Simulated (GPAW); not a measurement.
# P K-edge XANES of SnP (I4mm), part 2 of 3

Aim: the dependence of the P K near-edge features of SnP (I4mm) on volume.

GPAW 26.7.0; X-ray absorption from dipole matrix elements to empty bands, plane-wave PAW LDA.

So far. Step 2 (Ground state of the crystal): The mesh shows no gap, so the system is treated as a metal and the core electron is put at the Fermi level (neutral cell).

## (4) Spectrum with XCH, P atom 2

The holes are 5.4 Å apart. In GPAW the data set carries the hole's charge, so charge=0 means a charged cell and charge=-1 a neutral one. The excited electron is kept in the cell, where it fills the lowest empty states and screens the hole. After the field has converged, empty bands are computed with the density fixed and the dipole matrix elements are summed.

The absorber has 1 Sn at 2.55 Å and 4 Sn at 2.74 Å (distorted square pyramidal, site symmetry 4mm).

xas.py reads:

```python
import numpy as np
from ase import Atoms
from ase.parallel import parprint, paropen
from gpaw import GPAW, PW, FermiDirac, Mixer, MixerDif, setup_paths
from gpaw.test import gen
setup_paths.insert(0, '.')
gen('P', name='fch1s', xcname='LDA', corehole=(1, 0, 1), write_xml=True)
from gpaw.mpi import world
world.barrier()

atoms = Atoms('Sn4P4',
    cell=[[3.831, -3.831, 0],
     [-3.831, -3.831, 0],
     [0, 3.831, -5.963]],
    scaled_positions=[[0, 0, 0],
     [0.75, 0.25, 0.5],
     [0.5, 0.5, 0],
     [0.25, 0.75, 0.5],
     [0.786, 0.786, 0.572],
     [0.536, 0.036, 0.072],
     [0.286, 0.286, 0.572],
     [0.036, 0.536, 0.072]],
    pbc=True)
atoms.calc = calc = GPAW(legacy_gpaw=True, mode=PW(430), xc='LDA', setups={4: 'fch1s'},
    kpts={'size': (4, 4, 4), 'gamma': True}, occupations=FermiDirac(0.1),
    charge=-1, mixer=Mixer(0.1, 5, 50), maxiter=150,
    convergence={'density': 0.0001}, txt='scf.txt')
energy = atoms.get_potential_energy() + calc.get_reference_energy()
ef = calc.get_fermi_level()
out = dict(energy=energy, fermi=ef, forces=atoms.get_forces().tolist())
parprint(f'all-electron energy {energy:.4f} eV, Fermi level {ef:.4f} eV')
ev = np.array([[calc.get_eigenvalues(k, s) for k in range(len(calc.get_ibz_k_points()))] for s in range(calc.get_number_of_spins())])
out['homo'], out['lumo'], out['counts'] = ev[ev < ef].max(), ev[ev > ef].min(), sorted(set((ev < ef).sum((0, 2)).tolist()))
out['filled'] = (ev[:, 0] < ef).sum(1).tolist()

from ase.units import Ha
from gpaw.xas import dipole_matrix_elements
nb = int(calc.get_number_of_electrons() / 2) + 107
top, nb = nb, nb + 8 + nb // 12
nscf = calc.fixed_density(kpts={'size': (5, 5, 5), 'gamma': True}, nbands=nb,
    convergence={'bands': top, 'eigenstates': 1e-5}, maxiter=60, txt='nscf.txt')
cell = atoms.cell.array
ops = [cell.T @ U.T @ np.linalg.inv(cell.T) for U in nscf.wfs.kd.symmetry.op_scc]
E = np.arange(-6, 34, 0.1)
fwhm = np.interp(E, [4, 25], [0.9, 3.5])
Y, X, zero, highest = 0, 0, 1e9, 1e9
for spin in range(nscf.get_number_of_spins()):
    wfs = nscf.wfs
    A = dipole_matrix_elements(wfs.setups[4])
    eps = np.zeros((wfs.kd.nibzkpts, nb))
    d = np.zeros((3, A.shape[1], wfs.kd.nibzkpts, nb), complex)
    for kpt in wfs.kpt_u:
        if kpt.s == spin and 4 in kpt.P_ani:
            eps[kpt.k] = kpt.eps_n * Ha
            d[:, :, kpt.k] = (kpt.weight * wfs.nspins / 2) ** 0.5 * np.inner(A, kpt.P_ani[4])
    world.sum(eps)
    world.sum(d)
    T = np.einsum('amkn,bmkn->abkn', d, d.conj()).real
    T = sum(np.einsum('ai,ijkn,bj->abkn', R, T, R) for R in ops) / len(ops)
    empty = eps > ef
    zero, highest = min(zero, eps[empty].min()), min(highest, eps[:, top - 1].min())
    lines = [(eps, T, empty)] if spin == 0 else lines + [(eps, T, empty)]
for eps, T, empty in lines:
    f = np.einsum('aakn->akn', T).reshape(3, -1)
    x = eps.ravel() - zero
    w = np.interp(x, E, fwhm) / 2.35482
    g = np.exp(-0.5 * ((E[:, None] - x) / w) ** 2) / (w * (2 * np.pi) ** 0.5)
    Y = Y + (f * empty.ravel()) @ g.T
    X = X + (f * ~empty.ravel()) @ g.T
out.update(E=E.round(2).tolist(), xas=Y.tolist(), xes=X.tolist(), zero=zero, valid=highest - zero, nk=len(eps), nb=nb)
for i in range(0, len(E), 10):
    parprint(f'{E[i]:7.2f}', *(f'{v:10.3e}' for v in Y[:, i]))
import json
with paropen('out.json', 'w') as f:
    json.dump(out, f)
```

On the command line:

```console
$ OMP_NUM_THREADS=1 mpirun -n 2 gpaw python xas.py
```

Numbers of over 12 decimals in the logs are rounded to 6 here.

The program printed:

```text
Input parameters:
  charge: -1
  convergence: {density: 0.0001}
  kpts: {gamma: True,
         size: (4, 4, 4)}
  maxiter: 150
  mixer: {backend: pulay,
          beta: 0.1,
          method: separate,
          nmaxold: 5,
          weight: 50}
  mode: {ecut: 430.0,
         name: pw}
  occupations: {fixmagmom: False,
                name: fermi-dirac,
                width: 0.1}
  setups: {4: fch1s}

Initialize ...

[... PAW data sets ...]

Reference energy: -706395.209324  # eV

Spin-paired calculation

[... convergence settings ...]
Symmetries present (total): 8
  [... symmetry matrices ...]

64 k-points: 4 x 4 x 4 Monkhorst-Pack grid + [1/8,1/8,1/8]
13 k-points in the irreducible part of the Brillouin zone
       k-points in crystal coordinates                weights
   0:     0.00000000    0.00000000    0.00000000          1/64
   1:     0.00000000    0.00000000    0.25000000          2/64
   2:     0.00000000    0.00000000    0.50000000          1/64
   3:     0.25000000    0.00000000    0.00000000          8/64
   4:     0.25000000    0.00000000    0.50000000          8/64
   5:     0.25000000    0.25000000   -0.25000000          4/64
   6:     0.25000000    0.25000000    0.25000000          4/64
   7:     0.25000000    0.25000000    0.50000000          8/64
   8:     0.50000000    0.00000000    0.25000000          4/64
   9:     0.50000000    0.00000000    0.50000000          4/64
          ...
  12:     0.50000000    0.50000000    0.50000000          2/64

Wave functions: Plane wave expansion
  Cutoff energy: 430.000 eV
  Number of coefficients (min, max): 3525, 3564
  Pulay-stress correction: 0.000000 eV/Ang^3 (de/decut=0.000000)
  Using FFTW library
  Wavefunction extrapolation:
    Improved wavefunction reuse through dual PAW basis

Occupation numbers: Fermi-Dirac:
  width: 0.1000  # eV

Eigensolver
   Davidson(niter=2)

Densities:
  Coarse grid: 35*35*35 grid
  Fine grid: 70*70*70 grid
  Total Charge: 0.000000

Density mixing:
  Method: separate
  Backend: pulay
  Linear mixing parameter: 0.1
  old densities: 5
  Width of damping distribution: 1.1
  Damping of long wavelength oscillations: 50

[... Hamiltonian set-up ...]
Number of atoms: 8
Number of atomic orbitals: 52
Number of bands in calculation: 51
Number of valence electrons: 77
Bands to converge: occupied

... initialized

Initializing position-dependent things.

Density initialized from atomic densities
Creating initial wave functions:
  51 bands from LCAO basis set

              Sn
        P         P
            Sn

              P
        Sn        Sn
            P

Atomic positions and initial magnetic moments

Positions:
   0 Sn     0.000000    0.000000    0.000000    ( 0.0000,  0.0000,  0.0000)
   1 Sn     1.915500   -1.915500   -2.981500    ( 0.0000,  0.0000,  0.0000)
   2 Sn     0.000000   -3.831000    0.000000    ( 0.0000,  0.0000,  0.0000)
   3 Sn    -1.915500   -1.915500   -2.981500    ( 0.0000,  0.0000,  0.0000)
   4 P      0.000000   -3.831000   -3.410836    ( 0.0000,  0.0000,  0.0000)
   5 P      1.915500   -1.915500   -0.429336    ( 0.0000,  0.0000,  0.0000)
   6 P     -0.000000    0.000000   -3.410836    ( 0.0000,  0.0000,  0.0000)
   7 P     -1.915500   -1.915500   -0.429336    ( 0.0000,  0.0000,  0.0000)

Unit cell:
           periodic     x           y           z      points  spacing
  1. axis:    yes    3.831000   -3.831000    0.000000    35     0.1409
  2. axis:    yes   -3.831000   -3.831000    0.000000    35     0.1409
  3. axis:    yes    0.000000    3.831000   -5.963000    35     0.1704

  Lengths:   5.417852   5.417852   7.087590
  Angles:  112.470453 112.470453  90.000000

Effective grid spacing dv^(1/3) = 0.1598

iter:   1   -58.580735
iter:   2   -56.281915   -1.22  -1.19
iter:   3   -54.381873   -1.41  -1.27
iter:   4   -54.842226   -2.02  -1.47
iter:   5   -54.438737   -2.68  -1.47
iter:   6   -54.205137   -1.98  -1.61
iter:   7   -54.168787   -3.35  -2.05
iter:   8   -54.161642   -3.82  -2.47
iter:   9   -54.158960c  -4.31  -2.68
iter:  10   -54.158798c  -5.71  -3.08
iter:  11   -54.158731c  -5.13  -3.15
iter:  12   -54.158763c  -6.20  -3.40
iter:  13   -54.158747c  -6.27  -3.49
iter:  14   -54.158737c  -7.43c -3.64
iter:  15   -54.158751c  -6.92  -3.73
iter:  16   -54.158748c  -8.17c -4.25c

Converged after 16 iterations.

Dipole moment: (0.000000, -2.891592, 14.957624) |e|*Ang

Energy contributions relative to reference atoms: (reference = -706395.209324)

Kinetic:        +68.659457
Potential:      -66.682027
External:        +0.000000
XC:             -56.016294
Entropy (-ST):   -0.121265
Local:           -0.059252
SIC:             +0.000000
--------------------------
Free energy:    -54.219381
Extrapolated:   -54.158748

Showing only first 2 kpts
 Kpt  Band  Eigenvalues  Occupancy
  0    36      5.30252    2.00000
  0    37      5.30252    2.00000
  0    38      6.34339    1.99989
  0    39      6.69947    1.99623

  1    36      5.02150    2.00000
  1    37      5.02150    2.00000
  1    38      5.31639    2.00000
[...]
Fermi level: 7.32668

No gap
No difference between direct/indirect transitions

Forces in eV/Ang:
  0 Sn    0.00000    0.00000   -0.51023
  1 Sn    0.00000   -0.00000   -0.56481
  2 Sn    0.00000    0.00000   -0.11296
  3 Sn    0.00000    0.00000   -0.56481
  4 P     0.00000   -0.00000    0.24703
  5 P     0.00000    0.00000    0.51431
  6 P    -0.00000    0.00000    0.44644
  7 P     0.00000    0.00000    0.51431
Scalar-relativistic atomic LDA calculation for P (Phosphorus, Z=15)
Core hole in 1s state (1s occupation: 1.0)
450 radial gridpoints.
|------------------------------------------------|
|------------------------------------------------|
[... the atom generator's iteration count ...]

Energy contributions:
-------------------------
Kinetic:     +261.768075
XC:           -17.966184
Potential:   -505.274962
-------------------------
Total:       -261.473071

state      eigenvalue         ekin         rmax
-----------------------------------------------
1s^1.0 :   -82.316117   109.824186        0.067
2s^2.0 :    -7.841975    17.549438        0.402
2p^6.0 :    -6.203561    17.373857        0.327
3s^2.0 :    -0.984498     2.880452        1.418
3p^3.0 :    -0.625684     2.280322        1.541
-----------------------------------------------
(units: Bohr and Hartree)

Generating PAW setup
Kinetic energy of the core from tauc = 249.749155
Cutoffs:
rc(s)=1.800
rc(p)=1.800
rc(d)=1.800
rc(vbar)=1.620
rc(comp)=1.800
rc(nct)=1.800

Kinetic energy of the core states: 249.166204
Charge: 1.0
Core electrons: 9.0
Valence electrons: 5.0
Pseudo-core charge: 0.082129
Shape function alpha=3.086
Pseudo-electron charge 5.474914
state    eigenvalue         norm
--------------------------------
3s(2) :    -0.984498     1.193424
*s    :     0.015502
3p(3) :    -0.625684     1.001979
*p    :     0.374316
*d    :     0.000000
--------------------------------

Diagonalizing with gridspacing h=0.050

state   all-electron     PAW
-------------------------------
3s:      -0.984498    -0.984928
3p:      -0.625684    -0.626173
*d:                   -0.152187
*f:                   -0.017358
-------------------------------
<dir> UserWarning: Initial realspace grid (27,27,35) inconsistent with symmetries.
  warnings.warn(
<dir> UserWarning: Using symmetrized grid: (35,35,35).

  warnings.warn('Using symmetrized grid: ({},{},{}).\n'.format(*N_c))
<dir> UserWarning: Initial realspace grid (27,27,35) inconsistent with symmetries.
  warnings.warn(
<dir> UserWarning: Using symmetrized grid: (35,35,35).

  warnings.warn('Using symmetrized grid: ({},{},{}).\n'.format(*N_c))
all-electron energy -706449.3681 eV, Fermi level 7.3267 eV
[...]
31.00  3.408e-06  3.408e-06  3.862e-06
  32.00  3.511e-06  3.511e-06  3.740e-06
  33.00  3.313e-06  3.313e-06  3.439e-06
```

The job ended after 3.6 min (2 MPI ranks of Arm Neoverse V1, shared host; peak memory 0.42 GiB; 7.3 min of CPU time).

The P K spectrum, P atom 2, excited-electron core hole (neutral cell) (energy from the lowest empty level; intensity scaled to a mean of 1 over the first 20 eV; polarised curves are means over the symmetry-equivalent atoms):

| E (eV) | isotropic | ε ⊥ c | ε ∥ c |
| --- | --- | --- | --- |
| -2.0 | 0.00 | 0.00 | 0.00 |
| -1.5 | 0.00 | 0.00 | 0.00 |
| -1.0 | 0.01 | 0.01 | 0.01 |
| -0.5 | 0.20 | 0.25 | 0.10 |
| 0.0 | 0.77 | 0.96 | 0.40 |
| 0.5 | 0.87 | 1.00 | 0.62 |
| 1.0 | 0.64 | 0.60 | 0.71 |
| 1.5 | 0.93 | 0.71 | 1.36 |
| 2.0 | 1.66 | 1.11 | 2.75 |
| 2.5 | 2.01 | 1.61 | 2.82 |
| 3.0 | 1.92 | 1.88 | 2.00 |
| 3.5 | 2.25 | 2.45 | 1.86 |
| 4.0 | 2.46 | 2.81 | 1.75 |
| 4.5 | 1.96 | 2.17 | 1.54 |
| 5.0 | 1.57 | 1.62 | 1.48 |
| 5.5 | 1.37 | 1.44 | 1.24 |
| 6.0 | 1.18 | 1.32 | 0.91 |
| 6.5 | 1.08 | 1.17 | 0.91 |
| 7.0 | 0.98 | 1.07 | 0.79 |
| 7.5 | 0.77 | 0.89 | 0.54 |
| 8.0 | 0.56 | 0.63 | 0.41 |
| 8.5 | 0.45 | 0.47 | 0.39 |
| 9.0 | 0.43 | 0.42 | 0.45 |
| 9.5 | 0.46 | 0.41 | 0.56 |
| 10.0 | 0.50 | 0.40 | 0.72 |
| 10.5 | 0.58 | 0.41 | 0.93 |
| 11.0 | 0.68 | 0.46 | 1.13 |
| 11.5 | 0.77 | 0.56 | 1.19 |
| 12.0 | 0.83 | 0.69 | 1.11 |
| 12.5 | 0.86 | 0.80 | 0.97 |
| 13.0 | 0.85 | 0.84 | 0.86 |
| 13.5 | 0.83 | 0.83 | 0.81 |
| 14.0 | 0.81 | 0.81 | 0.82 |
| 14.5 | 0.82 | 0.81 | 0.84 |
| 15.0 | 0.84 | 0.83 | 0.86 |
| 15.5 | 0.86 | 0.85 | 0.86 |
| 16.0 | 0.85 | 0.86 | 0.84 |
| 16.5 | 0.83 | 0.83 | 0.81 |
| 17.0 | 0.80 | 0.80 | 0.79 |
| 17.5 | 0.78 | 0.78 | 0.78 |
| 18.0 | 0.77 | 0.76 | 0.78 |
| 18.5 | 0.77 | 0.76 | 0.78 |
| 19.0 | 0.78 | 0.78 | 0.78 |
| 19.5 | 0.79 | 0.80 | 0.76 |
| 20.0 | 0.80 | 0.83 | 0.74 |
| 20.5 | 0.81 | 0.86 | 0.72 |
| 21.0 | 0.84 | 0.90 | 0.71 |
| 21.5 | 0.87 | 0.94 | 0.72 |
| 22.0 | 0.90 | 0.98 | 0.73 |
| 22.5 | 0.94 | 1.03 | 0.76 |
| 23.0 | 0.99 | 1.08 | 0.79 |
| 23.5 | 1.03 | 1.12 | 0.84 |
| 24.0 | 1.07 | 1.15 | 0.89 |
| 24.5 | 1.09 | 1.17 | 0.94 |
| 25.0 | 1.10 | 1.15 | 0.98 |
| 25.5 | 1.08 | 1.12 | 1.00 |
| 26.0 | 1.04 | 1.06 | 1.01 |
| 26.5 | 1.00 | 1.00 | 0.99 |
| 27.0 | 0.94 | 0.94 | 0.96 |
| 27.5 | 0.90 | 0.88 | 0.93 |
| 28.0 | 0.86 | 0.83 | 0.91 |
| 28.5 | 0.84 | 0.80 | 0.91 |
| 29.0 | 0.84 | 0.80 | 0.93 |
| 29.5 | 0.86 | 0.81 | 0.97 |
| 30.0 | 0.90 | 0.84 | 1.00 |
| 30.5 | 0.93 | 0.89 | 1.03 |

Main maxima below 24 eV (height): 0.3 eV (0.94), 2.4 eV (2.01), 3.9 eV (2.48) and 12.6 eV (0.86). A K edge sees empty p states on the absorber.

The total-energy difference is 2146.40 eV. One term is added: -15.84 eV, since the hole is spin-paired here and a spin-polarised one costs that much less in the free atom (computed apart). The photon energy is then 2130.56 eV. The functional leaves an error in such absolute values: in the free atom LDA prices this hole 8.5 eV below PBE (computed apart), and PBE is itself good to a few eV.

## (5) Supercell without a hole, the energy reference

The cell changes for the next run, so it gets a reference energy of its own.

The cell differs from the one that the last finished run ended in (a 5.418 → 5.250 Å, b 5.418 → 5.250 Å, c 7.088 → 6.868 Å).

scf.py reads:

```python
import numpy as np
from ase import Atoms
from ase.parallel import parprint, paropen
from gpaw import GPAW, PW, FermiDirac, Mixer, MixerDif, setup_paths
from gpaw.test import gen
setup_paths.insert(0, '.')
gen('P', name='nch1s', xcname='LDA', corehole=(1, 0, 0), write_xml=True)
from gpaw.mpi import world
world.barrier()

atoms = Atoms('Sn4P4',
    cell=[[3.71243863, -3.71243863, 0],
     [-3.71243863, -3.71243863, 0],
     [0, 3.71243863, -5.77845772]],
    scaled_positions=[[0, 0, 0],
     [0.75, 0.25, 0.5],
     [0.5, 0.5, 0],
     [0.25, 0.75, 0.5],
     [0.786, 0.786, 0.572],
     [0.536, 0.036, 0.072],
     [0.286, 0.286, 0.572],
     [0.036, 0.536, 0.072]],
    pbc=True)
atoms.calc = calc = GPAW(legacy_gpaw=True, mode=PW(430), xc='LDA', setups={4: 'nch1s'},
    kpts={'size': (4, 4, 4), 'gamma': True}, occupations=FermiDirac(0.1),
    charge=0, mixer=Mixer(0.1, 5, 50), maxiter=150,
    convergence={'density': 0.0001}, txt='scf.txt')
energy = atoms.get_potential_energy() + calc.get_reference_energy()
ef = calc.get_fermi_level()
out = dict(energy=energy, fermi=ef, forces=atoms.get_forces().tolist())
parprint(f'all-electron energy {energy:.4f} eV, Fermi level {ef:.4f} eV')
ev = np.array([[calc.get_eigenvalues(k, s) for k in range(len(calc.get_ibz_k_points()))] for s in range(calc.get_number_of_spins())])
out['homo'], out['lumo'], out['counts'] = ev[ev < ef].max(), ev[ev > ef].min(), sorted(set((ev < ef).sum((0, 2)).tolist()))
out['filled'] = (ev[:, 0] < ef).sum(1).tolist()
import json
with paropen('out.json', 'w') as f:
    json.dump(out, f)
```

On the command line:

```console
$ OMP_NUM_THREADS=1 mpirun -n 2 gpaw python scf.py
```

The program printed:

```text
Input parameters:
  convergence: {density: 0.0001}
  kpts: {gamma: True,
         size: (4, 4, 4)}
  maxiter: 150
  mixer: {backend: pulay,
          beta: 0.1,
          method: separate,
          nmaxold: 5,
          weight: 50}
  mode: {ecut: 430.0,
         name: pw}
  occupations: {fixmagmom: False,
                name: fermi-dirac,
                width: 0.1}
  setups: {4: nch1s}

Initialize ...

[...]
<dir> UserWarning: Initial realspace grid (27,27,35) inconsistent with symmetries.
  warnings.warn(
<dir> UserWarning: Using symmetrized grid: (35,35,35).

  warnings.warn('Using symmetrized grid: ({},{},{}).\n'.format(*N_c))
<dir> UserWarning: Initial realspace grid (27,27,35) inconsistent with symmetries.
  warnings.warn(
<dir> UserWarning: Using symmetrized grid: (35,35,35).

  warnings.warn('Using symmetrized grid: ({},{},{}).\n'.format(*N_c))
all-electron energy -708595.5350 eV, Fermi level 8.4874 eV
[key lines of the parts left out:]
Converged after 12 iterations.
Dipole moment: (0.000000, -3.439614, 14.622788) |e|*Ang
Free energy:    -42.809156
Fermi level: 8.48736
```

Elapsed: 41 s, on 2 MPI ranks; peak memory 0.26 GiB.

Reference energy: -708595.535 eV with the cores included.

## (6) Spectrum with XCH, P atom 2

Shorter bonds are expected to push antibonding states and scattering resonances up, and longer ones down; the cell is scaled to test that.

Changed against the first core-hole run: volume scale from 1 to 0.91.

xas.py: that of step 4 with these lines changed.

```diff
@@ -11,5 +11,5 @@
 atoms = Atoms('Sn4P4',
-    cell=[[3.831, -3.831, 0],
-     [-3.831, -3.831, 0],
-     [0, 3.831, -5.963]],
+    cell=[[3.71243863, -3.71243863, 0],
+     [-3.71243863, -3.71243863, 0],
+     [0, 3.71243863, -5.77845772]],
     scaled_positions=[[0, 0, 0],
@@ -37,3 +37,3 @@
 from gpaw.xas import dipole_matrix_elements
-nb = int(calc.get_number_of_electrons() / 2) + 107
+nb = int(calc.get_number_of_electrons() / 2) + 98
 top, nb = nb, nb + 8 + nb // 12
```

On the command line:

```console
$ OMP_NUM_THREADS=1 mpirun -n 2 gpaw python xas.py
```

The program printed:

```text
Input parameters:
  charge: -1
  convergence: {density: 0.0001}
  kpts: {gamma: True,
         size: (4, 4, 4)}
  maxiter: 150
  mixer: {backend: pulay,
          beta: 0.1,
          method: separate,
          nmaxold: 5,
          weight: 50}
  mode: {ecut: 430.0,
         name: pw}
  occupations: {fixmagmom: False,
                name: fermi-dirac,
                width: 0.1}
  setups: {4: fch1s}

Initialize ...

[...]
warnings.warn('Using symmetrized grid: ({},{},{}).\n'.format(*N_c))
<dir> UserWarning: Initial realspace grid (27,27,35) inconsistent with symmetries.
  warnings.warn(
<dir> UserWarning: Using symmetrized grid: (35,35,35).

  warnings.warn('Using symmetrized grid: ({},{},{}).\n'.format(*N_c))
all-electron energy -706448.9508 eV, Fermi level 8.6492 eV
[...]
32.00  3.161e-06  3.161e-06  3.734e-06
  33.00  3.493e-06  3.493e-06  3.858e-06
[key lines of the parts left out:]
Converged after 16 iterations.
Dipole moment: (-0.000000, -3.216213, 14.622109) |e|*Ang
Free energy:    -53.790517
Fermi level: 8.64922
```

Run time: 3.3 min. Hardware: 2 MPI ranks; peak memory 0.4 GiB.

| E (eV) | first run | this run |
| --- | --- | --- |
| -2.0 | 0.00 | 0.00 |
| -1.0 | 0.01 | 0.01 |
| 0.0 | 0.77 | 0.74 |
| 1.0 | 0.64 | 0.72 |
| 2.0 | 1.66 | 1.65 |
| 3.0 | 1.92 | 1.82 |
| 4.0 | 2.46 | 2.21 |
| 5.0 | 1.57 | 1.57 |
| 6.0 | 1.18 | 1.26 |
| 7.0 | 0.98 | 1.05 |
| 8.0 | 0.56 | 0.85 |
| 9.0 | 0.43 | 0.49 |
| 10.0 | 0.50 | 0.51 |
| 11.0 | 0.68 | 0.65 |
| 12.0 | 0.83 | 0.82 |
| 13.0 | 0.85 | 0.85 |
| 14.0 | 0.81 | 0.78 |
| 15.0 | 0.84 | 0.77 |
| 16.0 | 0.85 | 0.81 |
| 17.0 | 0.80 | 0.81 |
| 18.0 | 0.77 | 0.78 |
| 19.0 | 0.78 | 0.75 |
| 20.0 | 0.80 | 0.75 |
| 21.0 | 0.84 | 0.76 |
| 22.0 | 0.90 | 0.78 |
| 23.0 | 0.99 | 0.84 |
| 24.0 | 1.07 | 0.93 |
| 25.0 | 1.10 | 1.05 |
| 26.0 | 1.04 | 1.13 |
| 27.0 | 0.94 | 1.11 |
| 28.0 | 0.86 | 1.00 |
| 29.0 | 0.84 | 0.88 |

Against the first run the r.m.s. difference is 9 %. The highest intensity below 16 eV goes from 3.9 eV (2.48) to 3.9 eV (2.21).

The photon energy of the zero moves by +0.18 eV.

(Part 2 of 3 ends here.)

[Banner, clock and machine lines of the logs are left out without a mark of their own.]

[Logs are printed without paths, hosts, clocks, repeated set-up lines and the standing remarks that a program may print on its own settings, such as how far it seeks lower states.]

[Hosts, paths, dates, database ids (printed as entryN), source tags and the programs' standing remarks are cut or masked in the printed files.]

[Lists of maxima count a maximum above −3 eV only where it reaches 4 % of the highest in the window and stands out from its surroundings by 2 % of it (1.5 % where it reaches 55 %); shoulders and weaker maxima are passed over, and of the rest the first, up to two pre-edge ones and the few strongest are named.]
